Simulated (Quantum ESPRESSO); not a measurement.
# Strain and the band edges of SrCl2, part 2 of 3

Wanted: volume and shear deformation potentials of SrCl2, with elastic constants from the same runs. The cell was relaxed beforehand at this level; its volume lies 7.5 % under that of the starting entry.

Quantum ESPRESSO 7.5; DFT LDA, scalar-relativistic, plane waves, GBRV ultrasoft pseudopotentials.

So far. Step 6 (Ground state of the strained cell: uniform, -1 %): The run ends at a pressure of 1.42 GPa. Step 8 (Ground state of the strained cell: along z, +1 %): The run ends at a pressure of -0.43 GPa.

### Step 9. Strained cell: along z, +1 %

Input file bands.in:

```
 &control
  verbosity = 'high'
    calculation='bands',
    prefix='x',
    outdir='./tmp',
    pseudo_dir='./pseudo',
 /
 &system
  nbnd = 18
    ibrav=0,
    nat=3,
    ntyp=2,
    ecutwfc=40.0,
    ecutrho=240.0,
    occupations='fixed',
 /
 &electrons
  diago_full_acc = .true.
  diago_thr_init = 1.0d-9
    conv_thr=1.0d-10,
    mixing_beta=0.7,
    electron_maxstep=100,
 /
ATOMIC_SPECIES
 Sr     87.6200  Sr.upf
 Cl     35.4500  Cl.upf
CELL_PARAMETERS angstrom
     0.000000000    3.399473375    3.433468109
     3.399473375    0.000000000    3.433468109
     3.399473375    3.399473375    0.000000000
ATOMIC_POSITIONS crystal
 Sr     0.000000000   0.000000000   0.000000000
 Cl     0.250000000   0.250000000   0.250000000
 Cl     0.750000000   0.750000000   0.750000000
K_POINTS crystal
 7
   0.000000000  0.500000000  0.500000000 1
   0.500000000  0.000000000  0.500000000 1
   0.500000000  0.500000000  0.000000000 1
   0.000000000  0.000000000  0.000000000 1
   0.000000000  0.500000000  0.500000000 1
   0.500000000  0.000000000  0.500000000 1
   0.500000000  0.500000000  0.000000000 1
```

On the command line:

```bash
OMP_NUM_THREADS=1 mpirun -n 4 pw.x -nk 4 -in bands.in > bands.out
```

Output:

```text
[banner, memory and clock lines left out]
Program PWSCF v.7.5

     Atomic positions and unit cell read from directory:
     ./tmp/x.save/

     Message from routine setup:
     using ibrav=0 with symmetry is DISCOURAGED, use correct ibrav instead

     G-vector sticks info

     bravais-lattice index     =            0
     lattice parameter (alat)  =       9.1306  a.u.
     unit-cell volume          =     535.5289 (a.u.)^3
     number of atoms/cell      =            3
     number of atomic types    =            2
     number of electrons       =        24.00
[...]
-28.9250 -11.5426 -11.0502 -11.0466  -9.2363  -8.8132   0.4437   1.4835
[...]
11.6752  12.1663

          k = 0.0000 0.0000 0.7036 (  2290 PWs)   bands (ev):

[...]
11.5981  12.1688

          k = 0.0000 0.0000 0.0000 (  2261 PWs)   bands (ev):

[...]
12.3467  12.3467

     [... levels at further points cut ...]
          k = 0.0000 0.0000 0.7036 (  2290 PWs)   bands (ev):

   -28.9251 -11.5523 -11.0473 -11.0473  -9.2111  -8.8231   0.4565   1.5058
     1.5058   3.1388   3.1388   3.5462   8.6970  10.5368  11.1408  11.5981
    11.5981  12.1688

     XML data file, pseudopotentials, collected wavefunctions
```

The job ended after 3 s (4 MPI ranks of Arm Neoverse N1, shared host; peak memory 0.23 GiB).

From the highest filled level of the list; bands 1 to 12 are filled. Levels at the listed points:

| k1 | k2 | k3 | band 10 (eV) | band 11 (eV) | band 12 (eV) | band 13 (eV) | band 14 (eV) | band 15 (eV) |
| --- | --- | --- | --- | --- | --- | --- | --- | --- |
| 0 | 0.5 | 0.5 | -0.5461 | -0.4506 | 0 | 5.086 | 7.009 | 7.524 |
| 0.5 | 0 | 0.5 | -0.5461 | -0.4506 | 0 | 5.086 | 7.009 | 7.524 |
| 0.5 | 0.5 | 0 | -0.4727 | -0.4727 | -0.0653 | 5.085 | 6.925 | 7.529 |
| 0 | 0 | 0 | -0.449 | -0.367 | -0.367 | 5.108 | 5.733 | 5.802 |
| 0 | 0.5 | 0.5 | -0.5461 | -0.4506 | 0 | 5.086 | 7.009 | 7.524 |
| 0.5 | 0 | 0.5 | -0.5461 | -0.4506 | 0 | 5.086 | 7.009 | 7.524 |
| 0.5 | 0.5 | 0 | -0.4727 | -0.4727 | -0.0653 | 5.085 | 6.925 | 7.529 |

### Step 10. Ground state of the strained cell: along z, -1 %

The same strain reversed: the difference of the two runs gives the linear term.

The cell differs from the one that the last finished run ended in (a 4.832 → 4.784 Å, b 4.832 → 4.784 Å, α 60.2 → 59.8°, β 60.2 → 59.8°, γ 59.7 → 60.3°).

Input file scf.in:

```
 &control
    calculation='scf',
    prefix='x',
    outdir='./tmp',
    pseudo_dir='./pseudo',
    tprnfor=.true.,
    tstress=.true.,
 /
 &system
    ibrav=0,
    nat=3,
    ntyp=2,
    ecutwfc=40.0,
    ecutrho=240.0,
    occupations='fixed',
    nbnd=14,
 /
 &electrons
    conv_thr=1.0d-10,
    mixing_beta=0.7,
    electron_maxstep=100,
 /
ATOMIC_SPECIES
 Sr     87.6200  Sr.upf
 Cl     35.4500  Cl.upf
CELL_PARAMETERS angstrom
     0.000000000    3.399473375    3.365478641
     3.399473375    0.000000000    3.365478641
     3.399473375    3.399473375    0.000000000
ATOMIC_POSITIONS crystal
 Sr     0.000000000   0.000000000   0.000000000
 Cl     0.250000000   0.250000000   0.250000000
 Cl     0.750000000   0.750000000   0.750000000
K_POINTS automatic
 4 4 4 0 0 0
```

On the command line:

```bash
OMP_NUM_THREADS=1 mpirun -n 4 pw.x -nk 4 -in scf.in > scf.out
```

Output:

```text
[banner, memory and clock lines left out]
Program PWSCF v.7.5

     Message from routine setup:
     using ibrav=0 with symmetry is DISCOURAGED, use correct ibrav instead

     G-vector sticks info

     bravais-lattice index     =            0
     lattice parameter (alat)  =       9.0397  a.u.
     unit-cell volume          =     524.9244 (a.u.)^3
     number of atoms/cell      =            3
     number of atomic types    =            2
     number of electrons       =        24.00
[...]
atom    3 type  2   force =    -0.00000000   -0.00000000    0.00000000

     Total force =     0.000000     Total SCF correction =     0.000000

     Computing stress (Cartesian axis) and pressure

     negative rho (up, down):  9.389E-02 0.000E+00
          total   stress  (Ry/bohr**3)                   (kbar)     P=        4.51
[...]
0.00000000   0.00001750  -0.00000000            0.00        2.57       -0.00
   0.00000000   0.00000000   0.00005705            0.00        0.00        8.39

     XML data file, charge density, pseudopotentials, collected wavefunctions
[key lines of the parts left out:]
!    total energy              =    -137.34651978 Ry
convergence has been achieved in   9 iterations
```

Elapsed: 7.8 s, on 4 MPI ranks; peak memory 0.23 GiB; 31 s of CPU time.

The run ends at a pressure of 0.45 GPa.

### Step 11. Strained cell: along z, -1 %

bands.in: that of step 9 with these lines changed.

```diff
@@ -27,4 +27,4 @@
 CELL_PARAMETERS angstrom
-     0.000000000    3.399473375    3.433468109
-     3.399473375    0.000000000    3.433468109
+     0.000000000    3.399473375    3.365478641
+     3.399473375    0.000000000    3.365478641
      3.399473375    3.399473375    0.000000000
```

On the command line:

```bash
OMP_NUM_THREADS=1 mpirun -n 4 pw.x -nk 4 -in bands.in > bands.out
```

Output:

```text
[banner, memory and clock lines left out]
Program PWSCF v.7.5

     Atomic positions and unit cell read from directory:
     ./tmp/x.save/

     Message from routine setup:
     using ibrav=0 with symmetry is DISCOURAGED, use correct ibrav instead

     G-vector sticks info

     bravais-lattice index     =            0
     lattice parameter (alat)  =       9.0397  a.u.
     unit-cell volume          =     524.9244 (a.u.)^3
     number of atoms/cell      =            3
     number of atomic types    =            2
     number of electrons       =        24.00
[...]
-28.6578 -11.3570 -10.7991 -10.7956  -9.0507  -8.5881   0.5756   1.6442
[...]
11.8953  12.4715

          k = 0.0000 0.0000 0.7107 (  2272 PWs)   bands (ev):

[...]
11.9506  12.4760

          k = 0.0000 0.0000 0.0000 (  2229 PWs)   bands (ev):

[...]
12.5538  12.6074

     [... levels at further points cut ...]
          k = 0.0000 0.0000 0.7107 (  2272 PWs)   bands (ev):

   -28.6576 -11.3456 -10.7988 -10.7988  -9.0780  -8.5780   0.5615   1.6700
     1.6700   3.2968   3.2968   3.8456   8.8918  10.9123  11.3857  11.9506
    11.9506  12.4760

     XML data file, pseudopotentials, collected wavefunctions
```

The job ended after 3 s (4 MPI ranks; peak memory 0.23 GiB).

From the highest filled level of the list; bands 1 to 12 are filled. Levels at the listed points:

| k1 | k2 | k3 | band 10 (eV) | band 11 (eV) | band 12 (eV) | band 13 (eV) | band 14 (eV) | band 15 (eV) |
| --- | --- | --- | --- | --- | --- | --- | --- | --- |
| 0 | 0.5 | 0.5 | -0.5725 | -0.4723 | -0.0682 | 5.044 | 6.98 | 7.546 |
| 0.5 | 0 | 0.5 | -0.5725 | -0.4723 | -0.0682 | 5.044 | 6.98 | 7.546 |
| 0.5 | 0.5 | 0 | -0.5488 | -0.5488 | 0 | 5.046 | 7.067 | 7.54 |
| 0 | 0 | 0 | -0.4549 | -0.4549 | -0.3691 | 5.162 | 5.683 | 5.766 |
| 0 | 0.5 | 0.5 | -0.5725 | -0.4723 | -0.0682 | 5.044 | 6.98 | 7.546 |
| 0.5 | 0 | 0.5 | -0.5725 | -0.4723 | -0.0682 | 5.044 | 6.98 | 7.546 |
| 0.5 | 0.5 | 0 | -0.5488 | -0.5488 | 0 | 5.046 | 7.067 | 7.54 |

### Step 12. Ground state of the strained cell: shear along [111], +1 %

A shear along [111] gives the trigonal potential and C44. The ions follow it, since the sublattices can shift against each other.

The cell differs from the one that the last finished run ended in (a 4.784 → 4.856 Å, b 4.784 → 4.856 Å, c 4.808 → 4.856 Å, α 59.8 → 58.7°, β 59.8 → 58.7°, γ 60.3 → 58.7°).

Input file relax.in:

```
 &control
    calculation='relax',
    prefix='x',
    outdir='./tmp',
    pseudo_dir='./pseudo',
    tprnfor=.true.,
    tstress=.true.,
    forc_conv_thr=1.5d-04,
    etot_conv_thr=1.0d-06,
    nstep=40,
 /
 &system
    ibrav=0,
    nat=3,
    ntyp=2,
    ecutwfc=40.0,
    ecutrho=240.0,
    occupations='fixed',
    nbnd=14,
 /
 &electrons
    conv_thr=1.0d-10,
    mixing_beta=0.7,
    electron_maxstep=100,
 /
 &ions
 /
ATOMIC_SPECIES
 Sr     87.6200  Sr.upf
 Cl     35.4500  Cl.upf
CELL_PARAMETERS angstrom
     0.067989467    3.433468109    3.433468109
     3.433468109    0.067989467    3.433468109
     3.433468109    3.433468109    0.067989467
ATOMIC_POSITIONS crystal
 Sr     0.000000000   0.000000000   0.000000000
 Cl     0.250000000   0.250000000   0.250000000
 Cl     0.750000000   0.750000000   0.750000000
K_POINTS automatic
 4 4 4 0 0 0
```

On the command line:

```bash
OMP_NUM_THREADS=1 mpirun -n 4 pw.x -nk 4 -in relax.in > relax.out
```

Output:

```text
[banner, memory and clock lines left out]
Program PWSCF v.7.5

     Message from routine setup:
     using ibrav=0 with symmetry is DISCOURAGED, use correct ibrav instead

     G-vector sticks info

     bravais-lattice index     =            0
     lattice parameter (alat)  =       9.1768  a.u.
     unit-cell volume          =     530.0686 (a.u.)^3
     number of atoms/cell      =            3
     number of atomic types    =            2
     number of electrons       =        24.00
[...]
bfgs converged in   7 scf cycles and   6 bfgs steps
     (criteria: energy <  1.0E-06 Ry, force <  1.5E-04 Ry/Bohr)

     End of BFGS Geometry Optimization

     Final energy             =    -137.3464322963 Ry

     File ./tmp/x.bfgs deleted, as requested
Begin final coordinates

ATOMIC_POSITIONS (crystal)
[...]
Cl               0.2481651435        0.2481651435        0.2481651435
Cl               0.7518348565        0.7518348565        0.7518348565
End final coordinates

     XML data file, charge density, pseudopotentials, collected wavefunctions
[key lines of the parts left out:]
!    total energy              =    -137.34643230 Ry
convergence has been achieved in   7 iterations
```

Run time: 40 s. Hardware: 4 MPI ranks; peak memory 0.23 GiB; 2.6 min of CPU time.

### Step 13. Strained cell: shear along [111], +1 %

bands.in: that of step 11 with these lines changed.

```diff
@@ -23,3 +23,3 @@
  /
-ATOMIC_SPECIES
+ ATOMIC_SPECIES
  Sr     87.6200  Sr.upf
@@ -27,9 +27,9 @@
 CELL_PARAMETERS angstrom
-     0.000000000    3.399473375    3.365478641
-     3.399473375    0.000000000    3.365478641
-     3.399473375    3.399473375    0.000000000
+     0.067989467    3.433468109    3.433468109
+     3.433468109    0.067989467    3.433468109
+     3.433468109    3.433468109    0.067989467
 ATOMIC_POSITIONS crystal
  Sr     0.000000000   0.000000000   0.000000000
- Cl     0.250000000   0.250000000   0.250000000
- Cl     0.750000000   0.750000000   0.750000000
+ Cl     0.248165144   0.248165144   0.248165144
+ Cl     0.751834856   0.751834856   0.751834856
 K_POINTS crystal
```

On the command line:

```bash
OMP_NUM_THREADS=1 mpirun -n 4 pw.x -nk 4 -in bands.in > bands.out
```

Output:

```text
[banner, memory and clock lines left out]
Program PWSCF v.7.5

     Atomic positions and unit cell read from directory:
     ./tmp/x.save/

     Message from routine setup:
     using ibrav=0 with symmetry is DISCOURAGED, use correct ibrav instead

     G-vector sticks info

     bravais-lattice index     =            0
     lattice parameter (alat)  =       9.1768  a.u.
     unit-cell volume          =     530.0686 (a.u.)^3
     number of atoms/cell      =            3
     number of atomic types    =            2
     number of electrons       =        24.00
[...]
-28.7884 -11.4478 -10.9209 -10.9190  -9.1429  -8.6988   0.5116   1.5582
[...]
11.8117  12.3107

          k =-0.0071-0.0071 0.7144 (  2252 PWs)   bands (ev):

[...]
11.8117  12.3107

          k = 0.0000 0.0000 0.0000 (  2271 PWs)   bands (ev):

[...]
12.5727  12.5727

     [... levels at further points cut ...]
          k =-0.0071-0.0071 0.7144 (  2252 PWs)   bands (ev):

   -28.7884 -11.4478 -10.9209 -10.9190  -9.1429  -8.6988   0.5116   1.5582
     1.6227   3.1816   3.2532   3.6949   8.7985  10.7089  11.2710  11.7632
    11.8117  12.3107

     XML data file, pseudopotentials, collected wavefunctions
```

Run time: 3.1 s. Hardware: 4 MPI ranks; peak memory 0.23 GiB.

From the highest filled level of the list; bands 1 to 12 are filled. Levels at the listed points:

| k1 | k2 | k3 | band 10 (eV) | band 11 (eV) | band 12 (eV) | band 13 (eV) | band 14 (eV) | band 15 (eV) |
| --- | --- | --- | --- | --- | --- | --- | --- | --- |
| 0 | 0.5 | 0.5 | -0.5133 | -0.4417 | 0 | 5.104 | 7.014 | 7.576 |
| 0.5 | 0 | 0.5 | -0.5133 | -0.4417 | 0 | 5.104 | 7.014 | 7.576 |
| 0.5 | 0.5 | 0 | -0.5133 | -0.4417 | 0 | 5.104 | 7.014 | 7.576 |
| 0 | 0 | 0 | -0.3912 | -0.3912 | -0.3437 | 5.175 | 5.78 | 5.78 |
| 0 | 0.5 | 0.5 | -0.5133 | -0.4417 | 0 | 5.104 | 7.014 | 7.576 |
| 0.5 | 0 | 0.5 | -0.5133 | -0.4417 | 0 | 5.104 | 7.014 | 7.576 |
| 0.5 | 0.5 | 0 | -0.5133 | -0.4417 | 0 | 5.104 | 7.014 | 7.576 |

### Step 14. Ground state of the strained cell: shear along [111], -1 %

The same strain reversed: the difference of the two runs gives the linear term.

The cell differs from the one that the last finished run ended in (a 4.856 → 4.760 Å, b 4.856 → 4.760 Å, c 4.856 → 4.760 Å, α 58.7 → 61.3°, β 58.7 → 61.3°, γ 58.7 → 61.3°).

relax.in: that of step 12 with these lines changed.

```diff
@@ -31,5 +31,5 @@
 CELL_PARAMETERS angstrom
-     0.067989467    3.433468109    3.433468109
-     3.433468109    0.067989467    3.433468109
-     3.433468109    3.433468109    0.067989467
+    -0.067989467    3.365478641    3.365478641
+     3.365478641   -0.067989467    3.365478641
+     3.365478641    3.365478641   -0.067989467
 ATOMIC_POSITIONS crystal
```

On the command line:

```bash
OMP_NUM_THREADS=1 mpirun -n 4 pw.x -nk 4 -in relax.in > relax.out
```

Output:

```text
[banner, memory and clock lines left out]
Program PWSCF v.7.5

     Message from routine setup:
     using ibrav=0 with symmetry is DISCOURAGED, use correct ibrav instead

     G-vector sticks info

     bravais-lattice index     =            0
     lattice parameter (alat)  =       8.9951  a.u.
     unit-cell volume          =     530.0665 (a.u.)^3
     number of atoms/cell      =            3
     number of atomic types    =            2
     number of electrons       =        24.00
[...]
bfgs converged in   7 scf cycles and   6 bfgs steps
     (criteria: energy <  1.0E-06 Ry, force <  1.5E-04 Ry/Bohr)

     End of BFGS Geometry Optimization

     Final energy             =    -137.3464253314 Ry

     File ./tmp/x.bfgs deleted, as requested
Begin final coordinates

ATOMIC_POSITIONS (crystal)
[...]
Cl               0.2522117539        0.2522117539        0.2522117539
Cl               0.7477882461        0.7477882461        0.7477882461
End final coordinates

     XML data file, charge density, pseudopotentials, collected wavefunctions
[key lines of the parts left out:]
!    total energy              =    -137.34642533 Ry
convergence has been achieved in   5 iterations
```

Run time: 41 s. Hardware: 4 MPI ranks; peak memory 0.23 GiB.

[end of part 2 of 3]

[Launcher and loader lines and one remark on files are left out of these logs.]

[Logs are printed without paths, hosts, clocks, repeated set-up lines and the standing remarks that a program may print on its own settings, such as how far it seeks lower states.]

[Hosts, paths, dates, database ids (printed as entryN), source tags and the programs' standing remarks are cut or masked in the printed files.]
